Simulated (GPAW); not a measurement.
**CaO2 (I4/mmm): G0W0 on several meshes in GPAW**

How does the mesh move the gap of CaO2 (I4/mmm)?

Method: LDA and many-body steps on it, plane waves, in GPAW 26.7.0.

Most raw output is cut from this account.

## Step 1: Starting point

The structure is tetragonal, space group I4/mmm (No. 139). Conventional cell: a = 3.280 Å, b = 3.280 Å, c = 6.715 Å, α = 90.00°, β = 90.00°, γ = 90.00°. Nearest to Ca lie 10 O at 2.44 to 2.61 Å. O has 1 O at 1.50 Å and 5 Ca at 2.44 to 2.61 Å nearest. Farther neighbours and most contacts between anions are not listed.

Coordinates:

```cif
data_structure
_symmetry_space_group_name_H-M 'P 1'
_symmetry_Int_Tables_number 1
_cell_length_a 4.0808
_cell_length_b 4.0808
_cell_length_c 4.0808
_cell_angle_alpha 132.605
_cell_angle_beta 132.605
_cell_angle_gamma 69.275
_cell_volume 36.13
loop_
_atom_site_label
_atom_site_type_symbol
_atom_site_fract_x
_atom_site_fract_y
_atom_site_fract_z
_atom_site_occupancy
Ca1 Ca 0.50000 0.50000 0.00000 1
O2 O 0.88795 0.88795 0.00000 1
O3 O 0.11205 0.11205 0.00000 1
```

The cell and positions are those that the Materials Project relaxed with its own functionals (PBE, PBE+U or r2SCAN), kept fixed.

## Step 2: Empty states on the mesh, 4×4×4 mesh, 131 bands

This step: GPAW 26.7.0; DFT, LDA, plane waves, PAW.

The sums over transitions need many empty states on a uniform mesh; this step solves for them.

Input file run.py:

```python
import json
import numpy as np
from gpaw.mpi import world
from gpaw import GPAW

calc = GPAW('gs.gpw').fixed_density(kpts={'size': (4, 4, 4), 'gamma': True},
    parallel={'domain': 1, 'band': 1},
    txt='nscf.txt')
calc.diagonalize_full_hamiltonian(nbands=131)
calc.write('full.gpw', mode='all')
res = {}
kpts = calc.get_ibz_k_points()
res['kpts'] = kpts
res['eigenvalues'] = [calc.get_eigenvalues(kpt=k) for k in range(len(kpts))]
res['n_electrons'] = calc.get_number_of_electrons()

if world.rank == 0:
    with open('result.json', 'w') as f:
        json.dump(res, f, default=lambda x: x.tolist())
```

On the command line:

```console
$ mpirun -n 4 gpaw python run.py
```

It took 15 s on 4 MPI ranks of Arm Neoverse V1, shared host; peak memory 1.1 GiB; 60 s of CPU time.

This step gave:

* gap: 2.908 eV
* k of the valence top: 0.5, 0.5, 0.5
* k of the conduction bottom: 0.25, 0.25, -0.25
* least direct gap: 2.927 eV
* k points computed: 13
* lowest point of the top converged band, above the valence top: 116.2992 eV

On this mesh the gap is 2.908 eV.

## Step 3: 4×4×4

G0W0 replaces the xc potential by the self-energy, built once from these orbitals. Only a window of levels is corrected, while the sums run over the empty bands that the input names.

This step: G0W0 on LDA, plane waves, PAW.

Input file run.py:

```python
import json
import numpy as np
from gpaw.mpi import world
from gpaw.response.g0w0 import G0W0

gw = G0W0('full.gpw',
    filename='gw',
    kpts=[0, 4, 12],
    bands=(9, 13),
    ecut=39,
    nbands=19,
    integrate_gamma='WS',
    ppa=True)
gw.calculate()
res = {mode: {k: v for k, v in r.items() if k != 'sigma_eskwn'}
       for mode, r in gw.all_results.items()}

if world.rank == 0:
    with open('result.json', 'w') as f:
        json.dump(res, f, default=lambda x: x.tolist())
```

On the command line:

```console
$ mpirun -n 4 gpaw python run.py
```

Elapsed: 12 s, on 4 MPI ranks; peak memory 1 GiB; 49 s of CPU time.

Numbers from this step:

- G0W0 gap on the points computed: 6.552 eV
- least direct G0W0 gap on the computed points: 6.552 eV
- Z at the valence top: 0.7905
- Z at the conduction bottom: 0.8039
- starting gap on the mesh: 2.908 eV
- k of the valence top: 0.5, 0.5, 0.5
- k of the conduction bottom: 0.5, 0.5, 0.5

The gap on the mesh goes from 2.91 eV to 6.55 eV, a correction of +3.64 eV.

## Step 4: Empty states on the mesh, 6×6×6 mesh, 29 bands

This step: DFT, LDA, plane waves, PAW.

Input file run.py:

```python
import json
import numpy as np
from gpaw.mpi import world
from gpaw import GPAW

calc = GPAW('gs.gpw').fixed_density(kpts={'size': (6, 6, 6), 'gamma': True},
    nbands=35,
    convergence={'bands': 29},
    txt='nscf.txt')
calc.write('full.gpw', mode='all')
res = {}
kpts = calc.get_ibz_k_points()
res['kpts'] = kpts
res['eigenvalues'] = [calc.get_eigenvalues(kpt=k) for k in range(len(kpts))]
res['n_electrons'] = calc.get_number_of_electrons()

if world.rank == 0:
    with open('result.json', 'w') as f:
        json.dump(res, f, default=lambda x: x.tolist())
```

On the command line:

```console
$ mpirun -n 4 gpaw python run.py
```

Run time: 9.7 s. Hardware: 4 MPI ranks; peak memory 0.7 GiB; 39 s of CPU time.

Numbers from this step:

```
gap                                                           : 2.735 eV
k of the valence top                                          : 0.5, 0.5, 0.5
k of the conduction bottom                                    : 0.3333, 0.3333, -0.3333
least direct gap                                              : 2.927 eV
k points computed                                             : 30
lowest point of the top converged band, above the valence top : 27.05 eV
```

On this mesh the gap is 2.735 eV.

## Step 5: 6×6×6

This step: G0W0 on LDA, plane waves, PAW.

Input file run.py:

```python
import json
import numpy as np
from gpaw.mpi import world
from gpaw.response.g0w0 import G0W0

gw = G0W0('full.gpw',
    filename='gw',
    kpts=[0, 14, 29],
    bands=(9, 13),
    ecut=39,
    nbands=19,
    integrate_gamma='WS',
    ppa=True)
gw.calculate()
res = {mode: {k: v for k, v in r.items() if k != 'sigma_eskwn'}
       for mode, r in gw.all_results.items()}

if world.rank == 0:
    with open('result.json', 'w') as f:
        json.dump(res, f, default=lambda x: x.tolist())
```

On the command line:

```console
$ mpirun -n 4 gpaw python run.py
```

Wall time 47 s (4 MPI ranks); peak memory 1.6 GiB; 3.1 min of CPU time.

Numbers from this step:

```yaml
g0w0_gap_on_the_points_computed: 6.367 eV
least_direct_g0w0_gap_on_the_computed_points: 6.545 eV
z_at_the_valence_top: 0.7894
z_at_the_conduction_bottom: 0.8094
starting_gap_on_the_mesh: 2.735 eV
k_of_the_valence_top: 0.5, 0.5, 0.5
k_of_the_conduction_bottom: 0.3333, 0.3333, -0.3333
```

Against G0W0 in GPAW (4×4×4 mesh, 19 bands, screening to 39 eV, Godby-Needs plasmon pole), the gap moves by −0.185 eV.

## Step 6: Side by side

Times are wall times on 4 MPI ranks of Arm Neoverse V1, shared host, good to a factor of about two.

```csv
run,mesh,bands,screening cutoff (eV),DFT gap (eV),gap on the mesh (eV),direct (eV),time
4×4×4,4×4×4,19,39,2.908,6.552,6.552,12 s
6×6×6,6×6×6,19,39,2.735,6.367,6.545,47 s
```

## Step 7: Outcome

| Property | Result |
| --- | --- |
| 4×4×4 | 6.552 eV |
| 6×6×6 | 6.367 eV |
| known limits | not at the basis limit; coarse k mesh |

In words: 6×6×6: −0.185 eV against 4×4×4, −0.172 eV of it in the start. Bands and cutoff are finite, so the gap is not at the basis limit. The miss can reach some tenths of an eV and take either sign; the mesh is an error of its own. These stock PAW sets were not made for GW. In the G0W0 runs levels were corrected at 3 k points alone, so a gap called «on the mesh» is the least over those, and an edge elsewhere would be missed. A denser mesh or path gives a starting gap of 2.73 eV: the GW mesh misses a band edge, so its gaps are not the fundamental one. The 4×4×4 mesh is coarse for this cell, which bears on the long-range parts of exchange and screening. Mesh or cutoff lie under what a gap needs, so these runs test behaviour and cost; their gaps are not to be quoted.

[Paths, hosts, dates, memory and timing lines, banners, echoed tables and standing remarks are left out of the program output.]

[Logs are printed without paths, hosts, clocks, repeated set-up lines and the standing remarks that a program may print on its own settings, such as how far it seeks lower states.]

[Runs of the session that timed out or met a known fault of the program may be left out.]

[Hosts, paths, dates, database ids (printed as entryN), source tags and the programs' standing remarks are cut or masked in the printed files.]
